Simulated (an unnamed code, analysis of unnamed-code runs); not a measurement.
# Monovacancy in Pd: vacancy formation against experiment

Subject: monovacancy in Pd. Wanted: its vacancy formation, in one set-up (LDA, 64-site cell, LDA lattice, 420 eV, k: 3x3x3 Gamma-centred). The model is a cell of 64 host atoms with 1 Pd taken out. The formation energy is the energy of the cell with the vacancy less that of the same number of atoms in the perfect cell. A local or semilocal functional is the cheapest first rung.

What was measured. Vacancy formation energy: 1.7 eV (quoted in “Nonuniversal structure of point defects in face-centered cubic metals”, 2021, Pui-Wai Ma and S. L. Dudarev, quoting earlier work (1991)). Vacancy formation energy: 1.85 eV (quoted in “Nonuniversal structure of point defects in face-centered cubic metals”, 2021, Pui-Wai Ma and S. L. Dudarev, quoting earlier work (1991)). The runs below try to reproduce this.

Method: plane-wave PAW DFT, LDA; relaxation of all atoms of a defect supercell, in the unnamed code.

## Step 1: The structure

The cell holds 63 atoms: 63 Pd. Its edges and angles: a = 10.856 Å, b = 10.856 Å, c = 10.856 Å, α = 60.0°, β = 60.0°, γ = 60.0°. It derives from Pd (space group Fm-3m). Nearest the centre at fractional (0.500, 0.500, 0.500): Pd31 at 2.71 Å, Pd28 at 2.71 Å, Pd27 at 2.71 Å, Pd45 at 2.71 Å, Pd42 at 2.71 Å, Pd43 at 2.71 Å, Pd40 at 2.71 Å, Pd58 at 2.71 Å.

The host's primitive cell comes from a first run (plane-wave PAW DFT, LDA; relaxation of the host's cell and atoms): vectors of 2.714, 2.714 and 2.714 Å. That is 14.14 Å³ an atom, 4.2 % under the diffraction cell's volume. The supercell is built on it.

## Step 2: Relaxation, charge 0

Every later number rests on the structure around the defect, so the atoms are relaxed at the host's lattice first.

Input file relax/input.yaml:

```yaml
relax:
  f_tol: 0.02
  max_steps: 80
  escape_saddle: false
crystal:
  lattice:
    - [0.0, 7.67638843, 7.67638843]
    - [7.67638843, 0.0, 7.67638843]
    - [7.67638843, 7.67638843, 0.0]
  atoms:
    - { symbol: Pd, position: [0.0, 0.0, 0.0] }
    - { symbol: Pd, position: [0.0, 0.0, 0.25] }
    - { symbol: Pd, position: [0.0, 0.0, 0.5] }
    - { symbol: Pd, position: [0.0, 0.0, 0.75] }
    - { symbol: Pd, position: [0.0, 0.25, 0.0] }
    - { symbol: Pd, position: [0.0, 0.25, 0.25] }
    - { symbol: Pd, position: [0.0, 0.25, 0.5] }
    - { symbol: Pd, position: [0.0, 0.25, 0.75] }
    - { symbol: Pd, position: [0.0, 0.5, 0.0] }
    - { symbol: Pd, position: [0.0, 0.5, 0.25] }
    - { symbol: Pd, position: [0.0, 0.5, 0.5] }
    - { symbol: Pd, position: [0.0, 0.5, 0.75] }
    - { symbol: Pd, position: [0.0, 0.75, 0.0] }
    - { symbol: Pd, position: [0.0, 0.75, 0.25] }
    - { symbol: Pd, position: [0.0, 0.75, 0.5] }
    - { symbol: Pd, position: [0.0, 0.75, 0.75] }
    - { symbol: Pd, position: [0.25, 0.0, 0.0] }
    - { symbol: Pd, position: [0.25, 0.0, 0.25] }
    - { symbol: Pd, position: [0.25, 0.0, 0.5] }
    - { symbol: Pd, position: [0.25, 0.0, 0.75] }
    - { symbol: Pd, position: [0.25, 0.25, 0.0] }
    - { symbol: Pd, position: [0.25, 0.25, 0.25] }
    - { symbol: Pd, position: [0.25, 0.25, 0.5] }
    - { symbol: Pd, position: [0.25, 0.25, 0.75] }
    - { symbol: Pd, position: [0.25, 0.5, 0.0] }
    - { symbol: Pd, position: [0.25, 0.5, 0.25] }
    - { symbol: Pd, position: [0.25, 0.5, 0.5] }
    - { symbol: Pd, position: [0.25, 0.5, 0.75] }
    - { symbol: Pd, position: [0.25, 0.75, 0.0] }
    - { symbol: Pd, position: [0.25, 0.75, 0.25] }
    - { symbol: Pd, position: [0.25, 0.75, 0.5] }
    - { symbol: Pd, position: [0.25, 0.75, 0.75] }
    - { symbol: Pd, position: [0.5, 0.0, 0.0] }
    - { symbol: Pd, position: [0.5, 0.0, 0.25] }
    - { symbol: Pd, position: [0.5, 0.0, 0.5] }
    - { symbol: Pd, position: [0.5, 0.0, 0.75] }
    - { symbol: Pd, position: [0.5, 0.25, 0.0] }
    - { symbol: Pd, position: [0.5, 0.25, 0.25] }
    - { symbol: Pd, position: [0.5, 0.25, 0.5] }
    - { symbol: Pd, position: [0.5, 0.25, 0.75] }
    - { symbol: Pd, position: [0.5, 0.5, 0.0] }
    - { symbol: Pd, position: [0.5, 0.5, 0.25] }
    - { symbol: Pd, position: [0.5, 0.5, 0.75] }
    - { symbol: Pd, position: [0.5, 0.75, 0.0] }
    - { symbol: Pd, position: [0.5, 0.75, 0.25] }
    - { symbol: Pd, position: [0.5, 0.75, 0.5] }
    - { symbol: Pd, position: [0.5, 0.75, 0.75] }
    - { symbol: Pd, position: [0.75, 0.0, 0.0] }
    - { symbol: Pd, position: [0.75, 0.0, 0.25] }
    - { symbol: Pd, position: [0.75, 0.0, 0.5] }
    - { symbol: Pd, position: [0.75, 0.0, 0.75] }
    - { symbol: Pd, position: [0.75, 0.25, 0.0] }
    - { symbol: Pd, position: [0.75, 0.25, 0.25] }
    - { symbol: Pd, position: [0.75, 0.25, 0.5] }
    - { symbol: Pd, position: [0.75, 0.25, 0.75] }
    - { symbol: Pd, position: [0.75, 0.5, 0.0] }
    - { symbol: Pd, position: [0.75, 0.5, 0.25] }
    - { symbol: Pd, position: [0.75, 0.5, 0.5] }
    - { symbol: Pd, position: [0.75, 0.5, 0.75] }
    - { symbol: Pd, position: [0.75, 0.75, 0.0] }
    - { symbol: Pd, position: [0.75, 0.75, 0.25] }
    - { symbol: Pd, position: [0.75, 0.75, 0.5] }
    - { symbol: Pd, position: [0.75, 0.75, 0.75] }
basis:
  ecutwfc: 420
  xc_grid: 2
hamiltonian:
  xc: lda
kpoints:
  mp_grid: { grid: [3, 3, 3] }
scf:
  occupations: { method: methfessel_paxton, width: 0.1 }
  max_iter: 120
output:
  forces: true
checkpoint:
  write: "../relax.run"
  compress: false
  write_wavefunctions: true
  write_every: 100000
```

Launch:

```bash
$ dft run input.yaml --threads 8 --pin off --max-ram 14131MiB --backend cpu --events-out ev --progress --plain --runs-dir out
```

Numbers of over 12 decimals in the logs are rounded to 6 here.

What it wrote:

```text
[... repeated set-up lines and file paths are left out, and long positions are rounded to six places ...]
Engine: dft, aarch64-unknown-linux-gnu
Pseudopotentials: kind: paw
Pseudopotential: Pd, paw, valence charge 18, recommended cutoff 420 eV (normal), Pd.paw
Functional definition: SPW92
  exchange = slater_x
  correlation = pw_c
Crystal: 63 atoms, lattice volume = 904.692 Å³
Basis set: ecut = 420 eV, 17573 PW (Γ), exchange–correlation on 150×150×150 points (8 copies of the dense FFT grid, shifted against one another)
Bands: 681, of which v1, the nominal top of the filled ones, is band 567 counted from 1 (566 counted from 0)
Symmetry: 48 space group operations
Space group: Fm-3m (ITA 225), of the structure as read, at distance tolerance 9.7e-5 Å
k-points: 4 of 27
Non-local potential: Pd, projectors of the file, l = 0: 2, l = 1: 2, l = 2: 2, l = 3: 1
PAW form: soft (Blöchl's): semilocal exchange-correlation on the pseudo side does not see the compensation charge
PAW frozen core: Pd, regenerated for the run's functional, and the local potential with it (the file was generated under x = pbe(κ = 0.804, μ = 0.219515), c = pbe(β = 0.066725))
PAW one-centre angular grid: Pd, 590 points (default); XC on 64 Gauss nodes
Initial density: superposition of atomic densities (neutral atoms: chi_scale 0, normalization atom), corrected by the library's trained network
Initial wavefunctions: pseudopotential atomic-orbital guess
Functional: x = slater, c = lda
SCF iter   1: F=—  HF=-431207.804914 eV  |F-HF|=—  |Δ(HF+E_count)|=         —  Δρ=1.39e-2  dr2=1.42e0  ethr=1.77e-3  ⟨swp⟩=5.0  Hψ=9402  notcnv=0  defer=172
preconditioner: auto → Kerker (q_TF=auto, 2.833 Å⁻¹)  [metal: Δε(μ)=0.010 eV  Ē_g=8.740 eV  σ=0.100 eV  W_gap=0.08  n_scr=330 (ndim 8)  ℏωp=31.0 eV  f_vac=0.006  D(μ)=170.55/eV (n_scr^D=3070)]
SCF iter   2: F=—  HF=-431207.499240 eV  |F-HF|=—  |Δ(HF+E_count)|=   3.06e-1  S|Δr|=    0.00e0  Δρ=5.85e-3  dr2=2.54e-1  ethr=1.25e-4  ⟨swp⟩=2.0  Hψ=4396  notcnv=0  defer=224
SCF iter   3: F=—  HF=-431207.437261 eV  |F-HF|=—  |Δ(HF+E_count)|=   6.20e-2  S|Δr|=    0.00e0  Δρ=9.01e-4  dr2=1.25e-2  ethr=2.24e-5  ⟨swp⟩=2.0  Hψ=3524  notcnv=0  defer=224
SCF iter   4: F=—  HF=-431207.436271 eV  |F-HF|=—  |Δ(HF+E_count)|=   9.91e-4  S|Δr|=    0.00e0  Δρ=2.10e-4  dr2=2.93e-3  ethr=1.10e-6  ⟨swp⟩=2.0  Hψ=2718  notcnv=0  defer=224
SCF iter   5: F=—  HF=-431207.434766 eV  |F-HF|=—  |Δ(HF+E_count)|=   1.50e-3  S|Δr|=    0.00e0  Δρ=1.09e-4  dr2=3.75e-4  ethr=2.58e-7  ⟨swp⟩=2.0  Hψ=3314  notcnv=0  defer=224
SCF iter   6: F=—  HF=-431207.434724 eV  |F-HF|=—  |Δ(HF+E_count)|=   4.20e-5  S|Δr|=    0.00e0  Δρ=5.74e-5  dr2=6.72e-5  ethr=3.31e-8  ⟨swp⟩=2.0  Hψ=3488  notcnv=0  defer=224
SCF iter   7: F=-431207.434714 eV  HF=-431207.434719 eV  |F-HF|=5.23e-6  |Δ(HF+E_count)|=   4.96e-6  S|Δr|=    0.00e0  Δρ=1.74e-5  dr2=7.57e-6  ethr=8.82e-10  ⟨swp⟩=2.5  Hψ=7794  notcnv=0
SCF 1 converged in 7 iterations: F = -431207.434714 eV  dr2 = 7.57e-6
  greatest PAW one-centre occupation: 0.998 electrons in one spin orbital (limit 2), on the Pd atom at site 32 (counted from 0), in its partial waves of l = 0
relax step   1: F+E_penalty+E_count = -431207.43471386 eV  Δ(F+E_penalty+E_count) = +0.000e0 eV  max|allowed force component| = 3.397e-1 eV/Å  Δτ_max = 0.0000 Å  (7 SCF iters, dr2 threshold 1.00e-5 eV, accepted)
[... the SCF cycles and remarks between the steps are left out from here to the last step ...]
relax step   2: F+E_penalty+E_count = -431207.60193900 eV  Δ(F+E_penalty+E_count) = -1.672e-1 eV  max|allowed force component| = 1.154e-1 eV/Å  Δτ_max = 0.0583 Å  (7 SCF iters, dr2 threshold 7.21e-6 eV, accepted)
relax step   3: F+E_penalty+E_count = -431207.60661302 eV  Δ(F+E_penalty+E_count) = -4.674e-3 eV  max|allowed force component| = 4.562e-3 eV/Å  Δτ_max = 0.0101 Å  (6 SCF iters, dr2 threshold 8.33e-7 eV, accepted)
iter 1 solved again at ethr=1.82e-11 eV; its pass at ethr=3.10e-3 eV (dr2=2.06e-7 eV) is discarded
SCF iter   1: F=—  HF=-431207.606613 eV  |F-HF|=—  |Δ(HF+E_count)|=         —  Δρ=3.01e-6  dr2=2.08e-7  ethr=1.82e-11  ⟨swp⟩=1.0  Hψ=7531  notcnv=0  defer=372
SCF iter   2: F=—  HF=-431207.606613 eV  |F-HF|=—  |Δ(HF+E_count)|=   1.42e-8  S|Δr|=    0.00e0  Δρ=1.82e-6  dr2=1.87e-7  ethr=1.82e-11  ⟨swp⟩=1.0  Hψ=2352  notcnv=0  defer=372
SCF iter   3: F=-431207.606613 eV  HF=-431207.606613 eV  |F-HF|=7.78e-8  |Δ(HF+E_count)|=   1.15e-8  S|Δr|=    0.00e0  Δρ=9.54e-7  dr2=8.31e-8  ethr=8.82e-12  ⟨swp⟩=1.2  Hψ=5100  notcnv=0
SCF 4 converged in 3 iterations: F = -431207.606613 eV  dr2 = 8.31e-8
relax step   4: F+E_penalty+E_count = -431207.60661309 eV  Δ(F+E_penalty+E_count) = -7.247e-8 eV  max|allowed force component| = 4.564e-3 eV/Å  Δτ_max = 0.0000 Å  (3 SCF iters, accepted)
NSCF: frozen V_eff on 4 k-points
the band table was solved once a step of the walk had ended and its energy, with any forces and stress, was formed, with the checks that follow a solve (8479 applications of the Hamiltonian). They found nothing against the state; [...]
SCF converged after 3 iterations
Stability not checked: this state was not tested for a lower state beside it, because cold or Methfessel-Paxton smearing, or corrected tetrahedra, fill the levels in a way that the test cannot read (fill_not_monotonic; see scf.lower_state_search)
Free energy (F): -431207.606613 eV
Harris-Foulkes:  -431207.606613 eV  (|F-HF|=7.78e-8)
Internal energy: -431207.509572 eV  (E = F + TS)
E sigma→0 (E₀):  -431207.582353 eV
Entropy (-TS):   -0.097041 eV (-1.540 meV/atom)
Fermi energy:    20.161532 eV
--- Per-component energies (eV) ---
  E_band       = -8295.407662
  E_kinetic    = 32387.951060
  E_local      = -109590.703959  (includes V_loc(G=0)·N_el)
  E_nonlocal   = 14028.524718
  E_hartree    = 44561.034373
  E_xc         = -10590.458884
  E_vxc        = -13348.634351  (∫ρ·V_xc dr)
  E_paw        = -228226.117960  (= ΣΔE_a)
  E_vpaw       = -20894.635473  (= ΣTr[D̂ρ^β])
  E_aug_tail   = 0.011929  (compensation charges beyond the density's cutoff)
  E_ewald      = -173820.637077
  E_core_change = 42.886228  (= ΣΔE_core)
  E_smearing   = -0.097041  (= −TS)
  E_closure    = 0.000000  (closes the sum)
  Σ components = -431207.606613   (vs F -431207.606613, Δ=0.00e0)
--- Forces (eV/Å), atoms counted from 1 ---
  atom   1  Pd    -0.00000000    -0.00000000     0.00000000
  atom   2  Pd     0.00456362     0.00456362    -0.00000000
  [... 24 atoms left out ...]
  atom  27  Pd     0.00000000     0.00042629     0.00042629
  atom  28  Pd    -0.00042629     0.00000000     0.00042629
  [... 2 atoms left out ...]
  atom  31  Pd    -0.00042629     0.00042629    -0.00000000
  [... 8 atoms left out ...]
  atom  40  Pd    -0.00000000    -0.00042629     0.00042629
  [... 1 atom left out ...]
  atom  42  Pd     0.00042629     0.00042629    -0.00000000
  atom  43  Pd    -0.00042629    -0.00042629     0.00000000
  [... 1 atom left out ...]
  atom  45  Pd     0.00000000     0.00042629    -0.00042629
  [... 8 atoms left out ...]
  atom  54  Pd     0.00042629    -0.00042629     0.00000000
  [... 2 atoms left out ...]
  atom  57  Pd     0.00042629    -0.00000000    -0.00042629
  atom  58  Pd    -0.00000000    -0.00042629    -0.00042629
  [... 5 atoms left out ...]
  max |Σ_I F_I| component: 6.79e-18 eV/Å
--- Band table (eV) ---
  k-point 0: bands = ["-63.9443", "-63.9205", "-63.9151", "-63.9151", [... 673 left out ...] "32.1783", "32.1783", "32.1783", "32.9283"]
  k-point 1: bands = ["-63.9425", "-63.9240", "-63.9161", "-63.9151", [... 673 left out ...] "31.9669", "31.9669", "31.9926", "31.9995"]
  [... further k-points left out ...]
--- Relaxed structure (4 steps of the walk, 4 accepted, 0 SCFs on fresh bases) ---
  F+E_penalty+E_count = -431207.60661309 eV   max|allowed force component| = 4.564e-3 eV/Å
  atoms:
    - { symbol: Pd, position: [0, 0, 0] }
    - { symbol: Pd, position: [0, 0, 0.250193] }
    [... 24 atoms left out ...]
    - { symbol: Pd, position: [0.255016, 0.5, 0.5] }
    - { symbol: Pd, position: [0.255016, 0.5, 0.744984] }
    [... 2 atoms left out ...]
    - { symbol: Pd, position: [0.255016, 0.744984, 0.5] }
    [... 8 atoms left out ...]
    - { symbol: Pd, position: [0.5, 0.255016, 0.744984] }
    [... 1 atom left out ...]
    - { symbol: Pd, position: [0.5, 0.5, 0.255016] }
    - { symbol: Pd, position: [0.5, 0.5, 0.744984] }
    [... 1 atom left out ...]
    - { symbol: Pd, position: [0.5, 0.744984, 0.255016] }
    [... 8 atoms left out ...]
    - { symbol: Pd, position: [0.744984, 0.255016, 0.5] }
    [... 2 atoms left out ...]
    - { symbol: Pd, position: [0.744984, 0.5, 0.255016] }
    - { symbol: Pd, position: [0.744984, 0.5, 0.500000] }
    [... 5 atoms left out ...]
```

The job ended after 2.3 min (8 threads of Arm Neoverse V2, shared host; peak memory 11 GiB).

Relaxation path:

| step | energy less that of the first step (eV) | largest force component (eV/Å) |
| --- | --- | --- |
| 1 | 0.0000 | 0.3397 |
| 2 | -0.1672 | 0.1154 |
| 3 | -0.1719 | 0.0046 |
| 4 | -0.1719 | 0.0046 |

The run keeps the 48 symmetry operations that it works with, so distortions that break them were not tested.

The atoms that moved most (Å):

| atom | dx | dy | dz | length |
| --- | --- | --- | --- | --- |
| Pd28 | -0.039 | 0.000 | 0.039 | 0.054 |
| Pd40 | 0.000 | -0.039 | 0.039 | 0.054 |
| Pd39 | 0.039 | 0.000 | 0.039 | 0.054 |
| Pd27 | 0.000 | 0.039 | 0.039 | 0.054 |
| Pd42 | 0.039 | 0.039 | 0.000 | 0.054 |
| Pd45 | 0.000 | 0.039 | -0.039 | 0.054 |
| Pd58 | 0.000 | -0.039 | -0.039 | 0.054 |
| Pd46 | -0.039 | 0.000 | -0.039 | 0.054 |

The atoms nearest to the centre after the run:

| atom | distance (Å) |
| --- | --- |
| Pd28 | 2.660 |
| Pd40 | 2.660 |
| Pd39 | 2.660 |
| Pd27 | 2.660 |
| Pd42 | 2.660 |
| Pd45 | 2.660 |
| Pd58 | 2.660 |
| Pd46 | 2.660 |
| Pd57 | 2.660 |
| Pd54 | 2.660 |
| Pd31 | 2.660 |
| Pd43 | 2.660 |

Read from the output:

```yaml
free_energy: -431207.6066 eV
smearing_term_ts: 0.09704 eV
```

The relaxation ends 2.7 meV an atom lower, with a largest force component of 0.0046 eV/Å.

## Step 3: Defect-free supercell

The perfect cell is run with the same cutoff and k-points as the defect cell, so that sampling errors largely cancel in the difference.

This step: plane-wave PAW DFT, LDA; single point of the defect-free supercell.

System of this step: The cell holds 64 atoms: 64 Pd. Its edges and angles: a = 10.856 Å, b = 10.856 Å, c = 10.856 Å, α = 60.0°, β = 60.0°, γ = 60.0°.

Input file host/input.yaml:

```yaml
crystal:
  lattice:
    - [0.0, 7.6763884261, 7.6763884261]
    - [7.6763884261, 0.0, 7.6763884261]
    - [7.6763884261, 7.6763884261, 0.0]
  atoms:
    - { symbol: Pd, position: [0.0, 0.0, 0.0] }
    - { symbol: Pd, position: [0.0, 0.0, 0.25] }
    - { symbol: Pd, position: [0.0, 0.0, 0.5] }
    - { symbol: Pd, position: [0.0, 0.0, 0.75] }
    - { symbol: Pd, position: [0.0, 0.25, 0.0] }
    - { symbol: Pd, position: [0.0, 0.25, 0.25] }
    - { symbol: Pd, position: [0.0, 0.25, 0.5] }
    - { symbol: Pd, position: [0.0, 0.25, 0.75] }
[... 50 atom lines left out ...]
    - { symbol: Pd, position: [0.75, 0.5, 0.5] }
    - { symbol: Pd, position: [0.75, 0.5, 0.75] }
    - { symbol: Pd, position: [0.75, 0.75, 0.0] }
    - { symbol: Pd, position: [0.75, 0.75, 0.25] }
    - { symbol: Pd, position: [0.75, 0.75, 0.5] }
    - { symbol: Pd, position: [0.75, 0.75, 0.75] }
basis:
  ecutwfc: 420
  xc_grid: 2
hamiltonian:
  xc: lda
kpoints:
  mp_grid: { grid: [3, 3, 3] }
scf:
  occupations: { method: methfessel_paxton, width: 0.1 }
  max_iter: 120
output:
  forces: true
```

What it wrote:

```text
[...]
Crystal: 64 atoms, lattice volume = 904.692 Å³
Basis set: ecut = 420 eV, 17573 PW (Γ), exchange–correlation on 150×150×150 points (8 copies of the dense FFT grid, shifted against one another)
Bands: 640, of which v1, the nominal top of the filled ones, is band 576 counted from 1 (575 counted from 0)
Symmetry: 3072 space group operations
[...]
k-points: 4 of 27
[...]
SCF iter   1: F=—  HF=-438054.080696 eV  |F-HF|=—  |Δ(HF+E_count)|=         —  Δρ=1.31e-2  dr2=1.15e0  ethr=1.77e-3  ⟨swp⟩=5.0  Hψ=8746  notcnv=0  defer=37
[...]
SCF iter   6: F=-438053.747334 eV  HF=-438053.747334 eV  |F-HF|=2.21e-8  |Δ(HF+E_count)|=   8.06e-7  S|Δr|=    0.00e0  Δρ=2.85e-6  dr2=4.77e-8  ethr=7.85e-11  ⟨swp⟩=3.0  Hψ=7171  notcnv=0
SCF 1 converged in 6 iterations: F = -438053.747334 eV  dr2 = 4.77e-8
[...]
SCF converged after 6 iterations
[...]
Free energy (F): -438053.747334 eV
[...]
Internal energy: -438053.615421 eV  (E = F + TS)
E sigma→0 (E₀):  -438053.714356 eV
Entropy (-TS):   -0.131913 eV (-2.061 meV/atom)
Fermi energy:    20.582665 eV
[...]
```

Elapsed: 27 s, on 8 threads; peak memory 8.2 GiB.

Numbers from this step:

* free energy: -438053.7473 eV
* smearing term TS: 0.1319 eV

## Step 4: Summary of results

```json
{
  "energy gained by relaxing the atoms": "0.17 eV",
  "vacancy formation energy at fixed volume, 0 K": "1.54 eV",
  "time of the whole chain": "2.8 min on 8 threads"
}
```

What this shows: Vacancy formation energy: computed 1.54 eV, measured 1.7 eV and 1.85 eV; 0.16 eV below the nearest measurement. The calculation is for 0 K; measured enthalpies come from near the melting point and hold vibrational and anharmonic parts. Semilocal functionals misjudge the energy of a vacancy's internal surface; LDA and PBEsol usually give larger values than PBE.

[Logs are printed without paths, hosts, clocks, repeated set-up lines and the standing remarks that a program may print on its own settings, such as how far it seeks lower states.]

[Hosts, paths, dates, database ids (printed as entryN), source tags and the programs' standing remarks are cut or masked in the printed files.]

[For some hosts the program warned that the k-mesh of the response run may be too coarse for force constants and the static dielectric constant; such warnings are not shown here.]
